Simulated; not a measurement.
# Fe_Mg in MgO (Fm-3m), charge +2, part 2 of 2

Wanted: the geometry of Fe_Mg at charge +2 in MgO (Fm-3m), and the states that it brings. We take a cell of 54 host atoms with 1 Mg taken out and 1 Fe put in.

Plane-wave PAW DFT, r2SCAN; relaxation and single points of a defect supercell at fixed charge in a uniform background.

So far: The starting structure; Relaxing the atoms, r2SCAN.

In doubt: on Fe and Co compounds r2SCAN can change the orbital order between nearby geometries, unless the shell is half filled (steps 2, 3), which bears on forces and vibrations.

### 2. Relaxing the atoms, r2SCAN (continued)

Level of this step: plane-wave PAW DFT, r2SCAN; relaxation of all atoms of a defect supercell at fixed charge in a uniform background; PAW set soft_1.

The steps of the relaxation:

```
step  energy less that of the first step (eV)  largest force component (eV/Å)
   1                                   0.0000                          1.4753
   2                                  -0.8851                          1.2896
   3                                  -1.6762                          0.6601
   4                                  -1.8109                          0.6120
   5                                  -1.8686                          0.1066
   6                                  -1.8773                          0.0585
   7                                  -1.8783                          0.0140
```

The atoms that moved most (Å, from the sites as typed, ahead of the random displacement, the mean shift of all atoms taken out):

| atom | dx | dy | dz | length |
| --- | --- | --- | --- | --- |
| O44 | 0.198 | 0.003 | 0.004 | 0.198 |
| O34 | -0.198 | -0.003 | -0.003 | 0.198 |
| O28 | 0.004 | 0.002 | 0.188 | 0.189 |
| O50 | -0.003 | -0.002 | -0.188 | 0.188 |
| Mg7 | -0.051 | 0.000 | 0.000 | 0.051 |
| Mg23 | 0.050 | 0.000 | 0.001 | 0.050 |
| Mg9 | -0.002 | 0.049 | 0.001 | 0.049 |
| Mg53 | 0.002 | 0.049 | 0.000 | 0.049 |

The largest force component ends at 0.0140 eV/Å, within the tolerance of 0.02 eV/Å. The energy fell by 1.88 eV, counted from the randomly displaced start.

Neighbours of Fe51 at the end:

```csv
atom,distance (Å)
O44,1.905
O34,1.906
O28,1.915
O50,1.915
O46,2.110
O32,2.113
Mg13,3.009
Mg35,3.009
Mg39,3.010
Mg45,3.010
Mg15,3.011
Mg47,3.011
Mg9,3.011
Mg21,3.011
Mg49,3.011
Mg37,3.011
```

### 3. Levels and charges at this geometry

The relaxed structure is kept and the sampling changed to a 2×2×2 shifted mesh. This run also reports how far each state near the gap is spread, and the spin density at the nuclei.

The sampling is now a 2×2×2 shifted mesh.

qp2_M4.point/input.yaml reads:

```yaml
crystal:
  checkpoint: "../qp2_M4.relax.run"
  host: checkpoint
total_charge: 2
basis:
  ecutwfc: 500
  xc_grid: 2
hamiltonian:
  xc: r2scan
  pseudopotentials: { kind: paw, paw: { folder: soft_1 } }
kpoints:
  mp_grid: { grid: [2, 2, 2], shift: [0.5, 0.5, 0.5] }
magnetization:
  spin_polarized: true
  initial_magnetization: 4
  spin_locking: { lock_magnetization: hard }
scf:
  occupations: { method: fermi_dirac, width: 0.01 }
  max_iter: 100
output:
  forces: true
  eigenvalues: true
  charged_corrections:
    epsilon: 3.24
    static_epsilon: 10.37
    defect_position: [0.666667, 0.666667, 0.333333]
  eigenstates: { localisation: true }
  populations: true
  efg: {}
checkpoint:
  read: "../qp2_M4.relax.run"
  write: "../qp2_M4.point.run"
  compress: false
  write_wavefunctions: false
  write_every: 100000
```

On the command line:

```bash
> dft run input.yaml --threads 8 --pin off --max-ram 15073MiB --backend cpu --events-out ev --progress --plain --runs-dir out
```

Numbers of over 12 decimals in the logs are rounded to 6 here.

What it wrote:

```text
[...]
crystal.checkpoint: the structure is that of <dir>, a `relax` run, at its step 7: its result, under r2scan at a charge of 2 e; 54 atoms read, 1 with a starting moment; crystal.structure_sha256 for this input is
[...]
Crystal: 54 atoms, lattice volume = 502.776 Å³
Basis set: ecut = 500 eV, 12675 PW (Γ), exchange–correlation on 144×144×144 points (8 copies of the dense FFT grid, shifted against one another)
Bands: 274, of which v1, the nominal top of the filled ones, is band 218 counted from 1 (217 counted from 0)
Symmetry: 1 space group operations
[...]
k-points: 4 of 8 (time reversal used)
[...]
Stability of the state it starts from, as read at its close in the collinear treatment: not read, because the mixer in use, unlike msr1, does not test its closes by its own steps (another_mixer); its run was given moments
Starting moments: Σ|m| = 4 μB on 1 of 54 sites; this step starts from the density that it was given
[...]
SCF iter   9: F=-70029.688938 eV  HF=-70029.688938 eV  |F-HF|=4.22e-9  |Δ(HF+E_count)|=   9.33e-8  Δρ=1.80e-6 (↑1.50e-6 ↓1.80e-6)  dr2=4.83e-8  dr2_τ=5.96e-10  dr2_m=1.28e-9  M=4.000 μB ∫|m|=4.295 μB  ethr=2.29e-11  ⟨swp⟩=6.6  Hψ=8209  notcnv=0
SCF 1 converged in 9 iterations: F = -70029.688938 eV  dr2 = 4.83e-8
[...]
this state was not tested for a lower state beside it, because the mixer in use, unlike msr1, does not test its closes by its own steps (another_mixer; see scf.mixing.algorithm and scf.lower_state_search)
SCF converged after 9 iterations
Magnetization: 4.0000 μB (220.0000 up, 216.0000 down)
Absolute magnetization: 4.3093 μB (∫|ρ↑−ρ↓|, with the PAW one-centre terms)
[...]
Per-site moments (μB) at R_I (Å): [(0.000172937, 0.848250), (0.000744876, 0.855948), (1.9595417387624152e-5, 0.867610), [... 51 left out ...]
Free energy (F): -70029.688938 eV
[...]
Internal energy: -70029.688938 eV  (E = F + TS)
E sigma→0 (E₀):  -70029.688938 eV
Fermi energy:    8.580243 (↑ 8.580243, ↓ 8.678718) eV
[...]
--- Forces (eV/Å), atoms counted from 1 ---
  atom   1  Mg    -0.01739854    -0.00215791    -0.00411341
  atom   2  O     -0.00360260     0.00743547    -0.00499958
  [... 25 atoms left out ...]
  atom  28  O     -0.05456252    -0.02004764    -0.01699638
  [... 3 atoms left out ...]
  atom  32  O     -0.00877903     0.01195043    -0.00436473
  [... 1 atom left out ...]
  atom  34  O      0.03283054     0.02412891     0.05234291
  atom  35  Mg     0.02248950    -0.00461993    -0.01656911
  [... 8 atoms left out ...]
  atom  44  O     -0.03704602    -0.02640391    -0.05529551
  [... 1 atom left out ...]
  atom  46  O      0.00567409    -0.00191571     0.00214620
  atom  47  Mg     0.00477832    -0.00936208    -0.01179733
  [... 2 atoms left out ...]
  atom  50  O      0.05420360     0.02006132     0.01511116
  atom  51  Fe     0.00571820    -0.00212371     0.00056993
  [... 1 atom left out ...]
  atom  53  Mg     0.00685537    -0.01481879    -0.00996843
  [... 1 atom left out ...]
  max |Σ_I F_I| component: 1.80e-2 eV/Å
--- PAW observables at the nuclei: V_zz in 10²¹ V/m², potentials from the cell's mean, atoms counted from 1 ---
  [... 54 lines on atoms farther from the defect left out ...]
  atom  28  O  V_zz =    +7.784220   η = 0.1289   by run symmetry: allowed
            electrostatic potential = -623.198737 V   contact ρ = 2154.953036 e/Å³   contact ρ_s (e/Å³): all electrons +0.268407, valence +0.339499
  [... 6 lines on atoms farther from the defect left out ...]
  atom  32  O  V_zz =    +3.252803   η = 0.0132   by run symmetry: allowed
[...]
atom  34  O  V_zz =    +7.920679   η = 0.1210   by run symmetry: allowed
[...]
atom  35  Mg V_zz =    -0.624627   η = 0.7581   by run symmetry: allowed
[...]
atom  44  O  V_zz =    +7.923923   η = 0.1212   by run symmetry: allowed
[...]
atom  46  O  V_zz =    +3.260026   η = 0.0131   by run symmetry: allowed
[...]
atom  47  Mg V_zz =    +0.588287   η = 0.5878   by run symmetry: allowed
[...]
atom  50  O  V_zz =    +7.785476   η = 0.1292   by run symmetry: allowed
[...]
atom  51  Fe V_zz =    -3.712646   η = 0.0508   by run symmetry: allowed
[...]
atom  53  Mg V_zz =    +0.645510   η = 0.5467   by run symmetry: allowed
[...]
--- Charged-cell corrections in eV (Makov–Payne, q = +2.000 e, ε = 3.240 of the electrons, 10.370 with the ions) ---
[...]
E_corr1          = +3.228629  (monopole, q²α_M/2εL)
  F Makov-Payne    = n/a  (the rows are of the electrons' constant alone; dft place-levels tells what screens the charge)
[...]
--- Band table (eV; the first three rows and the last of 8) ---
[...]
[... further k-points left out ...]
--- Löwdin populations: 54 sites ---
  site symbol       q [e]    m [muB]
     0     Mg      8.4284     0.0007
     1      O      7.4104     0.0007
  [... 25 atoms left out ...]
    27      O      7.1619     0.0598
  [... 3 atoms left out ...]
    31      O      7.3087     0.1662
  [... 1 atom left out ...]
    33      O      7.1545     0.0569
    34     Mg      8.4271     0.0015
  [... 8 atoms left out ...]
    43      O      7.1537     0.0575
  [... 1 atom left out ...]
    45      O      7.3079     0.1672
    46     Mg      8.4281     0.0004
  [... 2 atoms left out ...]
    49      O      7.1619     0.0597
    50     Fe     14.4003     3.3666
  [... 1 atom left out ...]
    52     Mg      8.4281     0.0004
  [... 1 atom left out ...]
  spilling = 0.008117 (of n_electrons = 436.000000)
```

Elapsed: 2.1 min, on 8 threads of Arm Neoverse N1, shared host; peak memory 6.5 GiB.

Reading the cycles: dr2 is the Hartree energy of the density residual (eV), the measure of convergence; HF is the Harris–Foulkes estimate of the energy, which meets the free energy F at convergence.

Under r2SCAN at a 2×2×2 shifted mesh the largest force component on this structure is 0.06 eV/Å.

States next to the filling edge at the first k-point, on the run's own zero (eigenstates.tsv). The participation number counts the atoms that a state is spread over, of 54; bands count from 0.

```csv
spin,band,energy (eV),occupation,participation,largest share on,share
down,210,7.406,1.00,21.3,O20,0.07
down,211,7.438,1.00,25.9,O12,0.06
down,212,7.522,1.00,22.7,O12,0.07
down,213,7.555,1.00,22.3,O26,0.06
down,214,7.807,1.00,27.5,O12,0.05
down,215,7.817,1.00,26.1,O26,0.05
down,216,9.552,0.00,1.6,Fe51,0.79
down,217,9.580,0.00,1.6,Fe51,0.80
down,218,9.589,0.00,1.6,Fe51,0.80
down,219,11.011,0.00,2.4,Fe51,0.62
down,220,11.023,0.00,2.1,Fe51,0.67
up,214,7.435,1.00,24.4,O12,0.07
up,215,7.521,1.00,23.1,O12,0.08
up,216,7.554,1.00,22.2,O20,0.07
up,217,7.784,1.00,26.0,O12,0.05
up,218,7.804,1.00,25.4,O26,0.05
up,219,8.207,1.00,5.8,Fe51,0.29
up,220,9.043,0.00,4.6,Fe51,0.39
up,221,13.914,0.00,53.4,O34,0.02
up,222,15.834,0.00,51.6,O34,0.03
up,223,16.472,0.00,41.8,O34,0.04
up,224,16.543,0.00,49.7,O52,0.03
```

Under r2SCAN at the first k-point of a 2×2×2 shifted mesh, the highest filled state is spin up, spread over 6 of 54 atoms, and the lowest empty one, 0.84 eV above it, is spin up, spread over 5 of 54 atoms.

Löwdin populations of the atoms near the centre, and their excess over far atoms of the same element, which can also hold differences between inequivalent host sites (the log counts sites from 0):

| atom | distance from the centre (Å) | electrons | excess |
| --- | --- | --- | --- |
| Fe51 | 0.00 | 14.400 | - |
| O34 | 1.91 | 7.154 | -0.257 |
| O44 | 1.91 | 7.154 | -0.258 |
| O28 | 1.92 | 7.162 | -0.250 |
| O50 | 1.92 | 7.162 | -0.250 |
| O46 | 2.11 | 7.308 | -0.104 |
| O32 | 2.12 | 7.309 | -0.103 |
| Mg35 | 3.01 | 8.427 | -0.004 |

The largest moments in the atoms' spheres: Fe51 3.21, O46 0.14, O32 0.14, O28 0.04, O50 0.04, O44 0.04 μB.

Isotropic hyperfine couplings from the contact spin densities (Fermi contact term with core polarisation, no dipolar part), the largest:

```
atom  isotope  distance from the centre (Å)  contact spin density (e/Å³)  A (MHz)
 O46      17O                          2.11                        0.698    -15.7
 O32      17O                          2.12                        0.695    -15.6
Fe51     57Fe                          0.00                        -2.16    -11.6
 O28      17O                          1.92                        0.268     -6.0
 O50      17O                          1.92                        0.268     -6.0
 O44      17O                          1.91                        0.252     -5.7
 O34      17O                          1.91                        0.251     -5.6
Mg11     25Mg                          4.23                       0.0660     -0.7
Mg19     25Mg                          4.24                       0.0655     -0.7
Mg13     25Mg                          3.01                       0.0422     -0.4
```

From the caveats of place-levels on the r2SCAN run of this state at a 2×2×2 shifted mesh, each cut to its opening words:

- charge +2 (4 μB): it parts from the run that its charge is read beside by 2 carriers, of which the mean alone is read, by its potential at epsilon 3.24, taken for that of held [...]
- charge +2 (4 μB): its alignment with the host at atomic sites is doubtful: the cell is too small to show whether the defect's potential has decayed: take a larger one
- charge +2 (4 μB): flagged: stability check not made

### 4. Summary of results

```
charge                                                                 : +2
total moment                                                           : 4.00 μB, locked in the input
energy gained in the first finished relaxation of this state as set up : 1.88 eV, from the randomly displaced start
largest displacement from the ideal sites                              : 0.20 Å
neighbours of Fe51                                                     : O 1.91, O 1.91, O 1.92, O 1.92, O 2.11, O 2.11 Å
move of Fe51 off its site                                              : 0.00 Å
highest filled state at the first k-point                              : spin up, spread over 6 of 54 atoms
lowest empty state at the first k-point                                : 0.84 eV above it, spin up, spread over 5 of 54 atoms
largest moment in an atom's sphere                                     : 3.21 μB on Fe51
largest contact hyperfine coupling                                     : -15.7 MHz (17O, O46)
```

In words: At charge +2 the cell relaxes by 1.88 eV from its start (a figure that depends in part on that start) in its first finished relaxation; after the last one (r2SCAN) atoms stand up to 0.20 Å from the ideal sites; at the first k-point the highest filled state is spread over 6 of 54 atoms and the lowest empty one lies 0.84 eV above it. place-levels (r2SCAN) holds charge +2 at 4 μB (lowest), 2 μB (0.08 eV over the lowest) and 0 μB (1.51 eV over the lowest), and puts (+2/+1) at -0.04 eV above the valence top, with a gap of 5.68 eV. The energy fell by 1.878 eV from the randomly displaced start; against the sites as typed, O44 ends farthest off, by 0.20 Å, once the mean shift is taken out. Against a neutral run at the same places, place-levels reads the difference in charge as narrow (0.89 Å where it is widest against the cell, wide from 1.26 Å); the carrier so read can be that of either run. Keep in mind: the images are only 8.9 Å apart; r2SCAN makes the gap too small and tends to spread out bound carriers.

[Logs are printed without paths, hosts, clocks, repeated set-up lines and the standing remarks that a program may print on its own settings, such as how far it seeks lower states.]

[Hosts, paths, dates, database ids (printed as entryN), source tags and the programs' standing remarks are cut or masked in the printed files.]

[A defect's name tells the site on which it was built; relaxed atoms can leave that site.]

[For some hosts the program warned that the k-mesh of the response run may be too coarse for force constants and the static dielectric constant; such warnings are not shown here.]
